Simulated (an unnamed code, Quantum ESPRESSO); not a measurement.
# Monolayer T-MoS2: surface electronic structure, part 2 of 5

Aim: the bands that angle-resolved photoemission would see on monolayer T-MoS2, and the vacuum level.

The unnamed code and Quantum ESPRESSO 7.5; DFT, PBEsol, plane-wave PAW, default files, scalar-relativistic (the session's first sound run).

So far, work function, upper face (eV): step 3 (relaxation) 5.12.

## Step 4: Bands by layer (continued)

A(k,E), middle over k along the path and E. Zero: Fermi level.

Values in eV⁻¹, 12 rows by 16 columns, each cell a mean:
```
0.73 0.13 0.03 0.40 0.75 0.68 0.59 0.63 0.45 0.53 0.63 0.19 0.15 0.38 0.41 0.67
0.04 0.71 0.94 0.30 0.06 0.03 0.01 0.02 0.25 0.19 0.03 0.22 0.57 0.60 0.17 0.04
0.72 0.41 0.30 0.60 0.26 0.02 0.01 0.02 0.13 0.55 1.11 1.20 0.79 0.89 1.22 0.98
1.00 0.90 0.69 0.42 0.55 0.55 0.18 0.42 0.55 0.33 0.07 0.04 0.03 0.03 0.20 0.83
0.02 0.04 0.33 0.47 0.52 0.54 1.45 0.82 0.35 0.08 0.02 0.02 0.01 0.18 0.32 0.02
0.01 0.01 0.02 0.08 0.16 0.59 0.19 0.52 0.56 0.63 0.64 0.48 0.26 0.11 0.01 0.01
0.01 0.06 0.14 0.08 0.47 0.31 0.14 0.20 0.31 0.11 0.13 0.22 0.36 0.35 0.11 0.01
0.53 0.39 0.23 0.51 0.37 0.46 0.61 0.51 0.49 0.46 0.28 0.17 0.07 0.09 0.26 0.52
0.19 0.43 0.54 0.29 0.18 0.47 0.34 0.47 0.26 0.18 0.39 0.45 0.56 0.59 0.60 0.24
0.45 0.27 0.48 0.68 0.63 0.04 0.02 0.02 0.29 0.69 0.36 0.22 0.20 0.16 0.18 0.41
0.09 0.16 0.05 0.02 0.12 0.45 0.46 0.45 0.37 0.04 0.22 0.21 0.02 0.05 0.17 0.11
0.01 0.01 0.01 0.01 0.01 0.01 0.02 0.01 0.01 0.01 0.01 0.05 0.19 0.14 0.02 0.01
```
Columns: k along the path (Å⁻¹) from 0 to 3.13; rows upwards: E (eV) from -7.7 to 3.36.

Peaks of A(k,E) at the labelled points: for each region the eleven nearest the zero at most, each over 6 % of that point's highest, and the highest may be left out; weight and spread sum the levels within three half widths or 0.3 eV, so near peaks share levels. Peaks of the spectral function, the first 40 of 61 rows:

```csv
point,weight on,E (eV),A (1/eV),weight near the peak,rms spread of levels (eV)
K,total,-5.74,12.96,3,0.111
K,total,-5.5,6.709,3,0.111
K,total,-3.92,13.58,3,0.06
K,total,-3.8,8.145,3,0.06
K,total,0.5,12.86,3,0.143
K,total,0.8,6.711,1,0
K,total,3.26,12.61,2,0
K,top,-5.74,3.324,0.836,0.115
K,top,-5.5,2.154,0.836,0.115
K,top,-3.92,3.484,0.889,0.063
K,top,-3.8,2.927,0.889,0.063
K,top,0.5,2.049,0.368,0.1
K,top,0.8,0.348,0.046,0
K,top,3.26,2.082,0.33,0
K,middle,-5.74,2.559,0.472,0.084
K,middle,-5.52,0.56,0.472,0.084
K,middle,-3.92,4.367,0.721,0.029
K,middle,0.5,6.961,1.698,0.146
K,middle,0.8,4.113,0.617,0
K,middle,3.26,5.889,0.934,0
Γ,total,-6.48,6.241,1,0
Γ,total,-3.96,12.74,2,0
Γ,total,-3,6.409,1,0
Γ,total,-0.96,17.42,3,0.016
Γ,total,-0.2,12.59,2,0
Γ,total,3.28,12.51,2,0
Γ,top,-6.48,1.287,0.206,0
Γ,top,-3.96,1.579,0.247,0
Γ,top,-3,1.937,0.304,0
Γ,top,-0.94,1.765,0.299,0.016
Γ,top,-0.2,4.716,0.753,0
Γ,top,3.28,3.849,0.615,0
Γ,middle,-6.48,2.633,0.422,0
Γ,middle,-3.96,6.389,1.004,0
Γ,middle,-3,0.691,0.105,0
Γ,middle,-0.96,9.367,1.557,0.013
Γ,middle,3.28,3.767,0.603,0
M,total,-5.32,6.263,1,0
M,total,-4.92,6.382,1,0
M,total,-4.12,6.183,1,0
```

The DOS has structure finer than the step of the table below, so its rows give means over 1 eV, whole bins alone (the curve runs from -16.7 to 5.72 eV). Peaks (eV: height): total -13.4: 4.21, -5.6: 5.55, -4.2: 4.69, -2.7: 3.97; S 3p -5.6: 3.63, -4.2: 2.75, -2.8: 2.77, -1.9: 1.41; Mo 4d -5.7: 1.76, 0.6: 1.98, 1.0: 2.00, 1.6: 2.22; S 3s -13.4: 3.22, -12.7: 2.18; Mo 5p* 2.6: 0.270, 3.9: 0.250, 5.4: 1.51.

* holds the states left over by the projection beside any projected weight of its own. The DOS by E, zero at the Fermi level; means over each step; values in states/eV/cell:

```
E (eV)   total     S 3p    Mo 4d     S 3s   Mo 5p*    Mo 5s
   -16       0        0        0        0        0        0
   -15   0.213  0.00453   5.2e-4    0.121   6.8e-4   0.0860
   -14    1.06   0.0336   0.0607    0.795   0.0104    0.159
   -13    2.67   0.0599    0.347     2.16   0.0228   0.0749
   -12  0.0571   9.3e-4  0.00202   0.0529   7.2e-4   3.0e-4
   -11       0        0        0        0        0        0
   -10       0        0        0        0        0        0
    -9       0        0        0        0        0        0
    -8       0        0        0        0        0        0
    -7   0.413    0.244    0.128  0.00600  0.00490   0.0305
    -6    2.40     1.47    0.761   0.0622   0.0417   0.0682
    -5    2.19     1.33    0.687   0.0817   0.0438   0.0439
    -4    3.26     1.84     1.20    0.129   0.0547   0.0269
    -3    2.35     1.70    0.501   0.0820   0.0551   0.0132
    -2    1.50     1.01    0.430   0.0261   0.0311  0.00451
    -1    1.52    0.609    0.869   0.0119   0.0297  0.00298
     0    1.50    0.741    0.719  0.00752   0.0251  0.00871
     1    2.10    0.525     1.51  0.00617   0.0279   0.0314
     2    1.38    0.366    0.903   0.0256   0.0628   0.0255
     3    2.16    0.980    0.965   0.0785    0.138  0.00338
     4    1.20    0.434    0.512   0.0878    0.128   0.0411
     5   0.770   0.0140   0.0127   0.0124    0.705   0.0259
```

This run's widths, added to any smearing of the DOS itself: Gaussian 0.35 eV, Lorentzian 0.2 eV plus 0.03 an eV of depth. Table of intensity by binding energy, zero at the Fermi level; values in % of the maximum within 13 eV:

```
binding energy (eV)  21.2 eV  60 eV  150 eV  1486.7 eV  5950 eV
                 -1     1.69   1.69    1.58       1.29    0.433
                  0     18.7   17.4    14.5       13.2     3.37
                  1     60.5   55.3    41.1       43.8     11.2
                  2     49.4   49.2    53.5       33.3     9.47
                  3     62.3   65.5    81.1       42.3     14.2
                  4     97.4   96.9    95.0       71.3     23.0
                  5     64.3   65.1    68.0       46.9     16.1
                  6     54.8   55.2    58.0       39.4     13.4
                  7     15.6   15.8    16.7       11.5     4.36
                  8     2.52   3.02    3.19       2.51     1.34
                  9     1.19   1.97    2.08       1.96     1.41
                 10    0.732   2.08    2.19       2.45     2.13
                 11    0.502   3.44    3.64       4.57     4.39
                 12        -   12.5    13.3       17.7     17.8
                 13        -   72.7    75.9        103      103
                 14        -   34.8    37.6       50.4     52.6
                 15        -   8.86    9.80       13.2     14.4
                 16        -   2.41    2.60       3.41     3.52
```

Maxima picked by a test of local sharpness, so broad peaks and shoulders can be missing; peaks within 0.45 eV of a curve's cut are left out. Valence peaks, by row:

```
photon energy (eV)  binding energy (eV)  height (% of the maximum within 13 eV)  main shell  its share (%)
              21.2                  5.6                                   81.47       Mo 4d          50.64
              21.2                  4.1                                     100       Mo 4d          57.56
              21.2                 2.75                                   71.55        S 3p          60.18
              21.2                 1.95                                   49.94       Mo 4d          51.15
              21.2                  1.1                                    62.2       Mo 4d          73.27
                60                13.25                                   79.45        S 3s          83.22
                60                  5.6                                   81.58        S 3p          54.03
                60                 4.15                                     100       Mo 4d          47.62
                60                  2.8                                    74.9        S 3p          63.87
                60                 1.95                                   49.38        S 3p          54.16
                60                  1.1                                   57.15       Mo 4d          66.71
               150                13.25                                   82.27        S 3s             92
               150                  5.6                                   88.15        S 3p          83.51
               150                  4.2                                     100        S 3p          78.68
               150                  2.8                                   91.71        S 3p          87.13
               150                  1.1                                    43.6        S 3p          69.73
              1487                13.25                                   112.1        S 3s          88.77
              1487                  5.6                                   56.37       Mo 4d          56.94
              1487                  4.1                                   73.34       Mo 4d          61.04
              1487                 2.75                                   48.69       Mo 4d          45.35
              1487                  1.9                                   33.66       Mo 4d          60.24
              1487                 1.05                                   44.91       Mo 4d          79.74
              5950                13.25                                   111.5        S 3s          95.32
              5950                  5.6                                   17.62       Mo 4d          42.35
              5950                  4.2                                   24.26       Mo 4d          41.59
              5950                  2.8                                   16.18        S 3s          36.28
              5950                 1.05                                   11.51       Mo 4d          72.29
```

From the Fermi level. Planar mean, electrostatic potential against z:

```csv
z (Å),"planar mean, electrostatic potential (eV)"
0.0,5.12
0.5,5.12
1.0,5.12
1.5,5.12
2.0,5.12
2.5,5.12
3.0,5.12
3.5,5.12
4.0,5.11
4.5,5.11
5.0,5.09
5.5,5.01
6.0,4.59
6.5,2.62
7.0,-4.92
7.5,-8.58
8.0,-7.28
8.5,-11.9
9.0,-19.4
9.5,-13.1
10.0,-7.02
10.5,-8.62
11.0,-5.81
11.5,2.01
12.0,4.50
12.5,4.99
13.0,5.09
13.5,5.11
14.0,5.11
14.5,5.12
15.0,5.12
15.5,5.12
16.0,5.12
16.5,5.12
17.0,5.12
17.5,5.12
```

Shapes are the site's partial DOS without matrix elements, which overweights lines from ligand s bands. Table of intensity by emission energy less the core level's binding energy, zero at the Fermi level; read off at these points; values in % of the unpolarised maximum:

| emission energy less the core level's binding energy (eV) | S K-beta | S K-beta, E along x | S K-beta, E along y | S K-beta, E along z | S L2,3 | Mo L-beta2 |
| --- | --- | --- | --- | --- | --- | --- |
| -16.50 | 0.527 | 0.518 | 0.518 | 0.543 | 1.62 | 3.17 |
| -16.00 | 0.627 | 0.615 | 0.615 | 0.651 | 2.53 | 3.94 |
| -15.50 | 0.803 | 0.781 | 0.781 | 0.846 | 5.00 | 5.11 |
| -15.00 | 1.13 | 1.10 | 1.10 | 1.19 | 11.6 | 6.98 |
| -14.50 | 1.68 | 1.68 | 1.68 | 1.68 | 24.4 | 9.91 |
| -14.00 | 2.44 | 2.51 | 2.51 | 2.28 | 51.6 | 13.9 |
| -13.50 | 3.10 | 3.17 | 3.17 | 2.96 | 91.0 | 17.3 |
| -13.00 | 3.04 | 2.95 | 2.95 | 3.21 | 94.7 | 17.7 |
| -12.50 | 2.35 | 2.19 | 2.19 | 2.67 | 56.1 | 15.1 |
| -12.00 | 1.77 | 1.68 | 1.68 | 1.94 | 19.3 | 11.7 |
| -11.50 | 1.58 | 1.55 | 1.55 | 1.62 | 6.51 | 9.36 |
| -11.00 | 1.64 | 1.65 | 1.65 | 1.63 | 3.27 | 8.20 |
| -10.50 | 1.85 | 1.88 | 1.88 | 1.79 | 2.05 | 7.93 |
| -10.00 | 2.19 | 2.25 | 2.25 | 2.06 | 1.43 | 8.34 |
| -9.50 | 2.69 | 2.80 | 2.80 | 2.48 | 1.07 | 9.38 |
| -9.00 | 3.47 | 3.67 | 3.67 | 3.08 | 0.836 | 11.2 |
| -8.50 | 4.77 | 5.15 | 5.15 | 4.01 | 0.689 | 14.1 |
| -8.00 | 7.33 | 8.20 | 8.20 | 5.58 | 0.605 | 18.9 |
| -7.50 | 13.3 | 15.5 | 15.5 | 8.72 | 0.634 | 26.6 |
| -7.00 | 25.6 | 30.3 | 30.3 | 16.1 | 1.05 | 38.1 |
| -6.50 | 44.8 | 51.0 | 51.0 | 32.5 | 2.19 | 53.0 |
| -6.00 | 69.8 | 76.1 | 76.1 | 57.1 | 3.49 | 68.8 |
| -5.50 | 86.6 | 90.4 | 90.4 | 79.1 | 4.09 | 82.0 |
| -5.00 | 89.7 | 84.9 | 84.9 | 99.2 | 5.47 | 91.9 |
| -4.50 | 97.3 | 88.3 | 88.3 | 115 | 7.87 | 98.7 |
| -4.18 | 99.9 | 93.8 | 93.8 | 112 | 7.95 | 99.9 |
| -4.08 | 99.4 | 94.5 | 94.5 | 109 | 7.68 | 99.6 |
| -4.00 | 98.6 | 94.4 | 94.4 | 107 | 7.38 | 99.0 |
| -3.50 | 91.3 | 86.5 | 86.5 | 101 | 5.41 | 91.3 |
| -3.00 | 93.3 | 78.8 | 78.8 | 122 | 5.04 | 81.8 |
| -2.78 | 93.0 | 76.4 | 76.4 | 126 | 4.96 | 78.6 |
| -2.50 | 86.7 | 71.5 | 71.5 | 117 | 4.14 | 75.8 |
| -2.00 | 67.8 | 60.4 | 60.4 | 82.5 | 2.10 | 73.7 |
| -1.50 | 51.6 | 48.6 | 48.6 | 57.3 | 1.19 | 73.4 |
| -1.00 | 40.1 | 35.9 | 35.9 | 47.9 | 0.940 | 69.7 |
| -0.50 | 28.5 | 24.9 | 24.9 | 34.0 | 0.453 | 58.2 |
| 0.00 | 17.5 | 15.6 | 15.6 | 18.3 | 0.210 | 42.7 |
| 0.50 | 8.91 | 7.96 | 7.96 | 9.05 | 0.130 | 28.9 |
| 1.00 | 4.80 | 4.33 | 4.33 | 5.19 | 0.100 | 19.5 |

Sums over each group's atoms; left-over states aren't shared out by site. Site centres, by row:

```
  group  element  shell  occupied states  centre of occupied part (eV)  centre up to the window's top (eV)
layer 1        S     3s            1.765                        -12.26                              -11.33
layer 1        S     3p            4.243                        -3.936                              -2.395
layer 2       Mo     5s           0.5122                        -10.69                              -7.597
layer 2       Mo     4d            5.164                        -4.296                               -1.44
layer 3        S     3s            1.765                        -12.26                              -11.33
layer 3        S     3p            4.243                        -3.936                              -2.395
```

Shapes are the site's partial DOS without matrix elements, which overweights lines from ligand s bands. Emission peaks, by row:

| line | energy (eV) | height (%) |
| --- | --- | --- |
| S K-beta | -4.2 | 100 |
| S K-beta | -2.9 | 93.66 |
| S K-beta, E along x | -5.5 | 90.51 |
| S K-beta, E along x | -4.05 | 94.56 |
| S K-beta, E along y | -5.5 | 90.51 |
| S K-beta, E along y | -4.05 | 94.56 |
| S K-beta, E along z | -4.4 | 115.6 |
| S K-beta, E along z | -2.8 | 126.3 |
| S L2,3 | -13.2 | 100 |
| S L2,3 | -4.35 | 8.122 |
| Mo L-beta2 | -13.2 | 18.04 |
| Mo L-beta2 | -4.25 | 100 |

Recipe: projected DOS times atomic cross section and asymmetry factor (linear light, 0° from the polarisation), occupied states only, Fermi edge at 300 K, a Lorentzian width of 0.2 eV growing by 0.03 eV per eV of binding energy, and a resolution of 0.35 eV. Each atom is damped by exp[−depth/(λ cos θ)], θ = 0° from the normal, λ from the universal curve. Curves are cut 10 eV under the photon energy, above any shell that the free atom's threshold puts out of reach, or at the lower edge of the window: 11.2 eV at 21.2 eV, 16.7 eV at 60 eV, 16.7 eV at 150 eV, 16.7 eV at 1486.7 eV and 16.7 eV at 5950 eV. A star in tables and legends marks shells that hold the states left over by the projection (1.1 % of the filled ones), a stand-in for orbitals that the files don't project on. Matrix elements of the solid and inelastic losses aren't modelled, nor non-dipole terms, which matter above 3 keV.

How the area divides among the shells (%):

```csv
shell,21.2 eV,60 eV,150 eV,1486.7 eV,5950 eV
S 3s,0.0,24.8,27.4,41.6,73.6
S 3p,45.2,37.6,60.6,18.3,6.6
Mo 5s,0.0,0.4,0.5,1.3,4.6
Mo 4d,54.7,37.2,11.5,38.5,14.8
```

Regions along c: top from 10.2 to 14.6 Å, middle from 8.4 to 9.6 Å.

States with weight above 0.08 nearest the zero at K of the zone, within the window kept, -7.1 to 3.4 eV (levels that the program groups as degenerate share a row):

| E (eV) | weight, total | weight, top | weight, middle |
| --- | --- | --- | --- |
| -5.74 | 2.00 | 0.51 | 0.40 |
| -5.51 | 1.00 | 0.33 | 0.07 |
| -3.92 | 2.00 | 0.49 | 0.68 |
| -3.79 | 1.00 | 0.39 | 0.04 |
| 0.50 | 2.00 | 0.32 | 1.08 |
| 0.80 | 1.00 | 0.05 | 0.62 |
| 3.25 | 2.00 | 0.33 | 0.93 |

States with weight above 0.08 nearest the zero at Γ of the zone, within the window kept, -7.1 to 3.4 eV (levels that the program groups as degenerate share a row):

```
E (eV)  weight, total  weight, top  weight, middle
 -6.49           1.00         0.21            0.42
 -3.96           2.00         0.25            1.00
 -3.00           1.00         0.30            0.10
 -0.96           2.00         0.10            1.25
 -0.93           1.00         0.20            0.30
 -0.21           2.00         0.75            0.06
  3.29           2.00         0.61            0.60
```

States with weight above 0.08 nearest the zero at M of the zone, within the window kept, -7.1 to 3.4 eV (levels that the program groups as degenerate share a row):

| E (eV) | weight, total | weight, top | weight, middle |
| --- | --- | --- | --- |
| -7.08 | 1.00 | 0.26 | 0.20 |
| -5.31 | 1.00 | 0.36 | 0.08 |
| -4.93 | 1.00 | 0.22 | 0.40 |
| -4.13 | 1.00 | 0.20 | 0.27 |
| -2.85 | 1.00 | 0.29 | 0.19 |
| -2.13 | 1.00 | 0.18 | 0.37 |
| -1.62 | 1.00 | 0.36 | 0.06 |
| 1.10 | 1.00 | 0.01 | 0.89 |
| 1.82 | 1.00 | 0.09 | 0.60 |

The largest force component on a free atom is 0.052 eV/Å, a little over the usual target of 0.03 eV/Å. At the Fermi level the DOS is 1.85 states/eV a cell, and on the broadened curves Mo 4d holds 49 % of the total there.

Measured cost of this study's runs, whether or not they are used above (MoS2, 3 atoms), on shared hosts:

| program | run | level | k-mesh | cutoff | hardware | wall time |
| --- | --- | --- | --- | --- | --- | --- |
| unnamed code | SCF | PBEsol | 8×8×8 | 420 eV | 4 threads of Intel Xeon 6975P-C (Granite Rapids) | 1.5 s |
| unnamed code | relaxation of atoms | PBEsol+D3(BJ) | 12×12×1 | 420 eV | 4 threads of Intel Xeon 6975P-C (Granite Rapids) | 1.8 s |
| unnamed code | SCF, states at listed k-points, fields at the nuclei and DOS | PBEsol | 12×12×1 | 420 eV | 4 threads of Intel Xeon 6975P-C (Granite Rapids) | 2.2 s |

Each time is that of one step. Some steps read the files of earlier runs, which need not all be listed here.

(Continued in part 3 of 5.)

[Logs are printed without paths, hosts, clocks, repeated set-up lines and the standing remarks that a program may print on its own settings, such as how far it seeks lower states.]

[Hosts, paths, dates, database ids (printed as entryN), source tags and the programs' standing remarks are cut or masked in the printed files.]

[Maps of the electrostatic potential energy from the unnamed code leave out the sawtooth potential of an applied field or a dipole correction, so their vacuum need not be flat; work functions include it.]
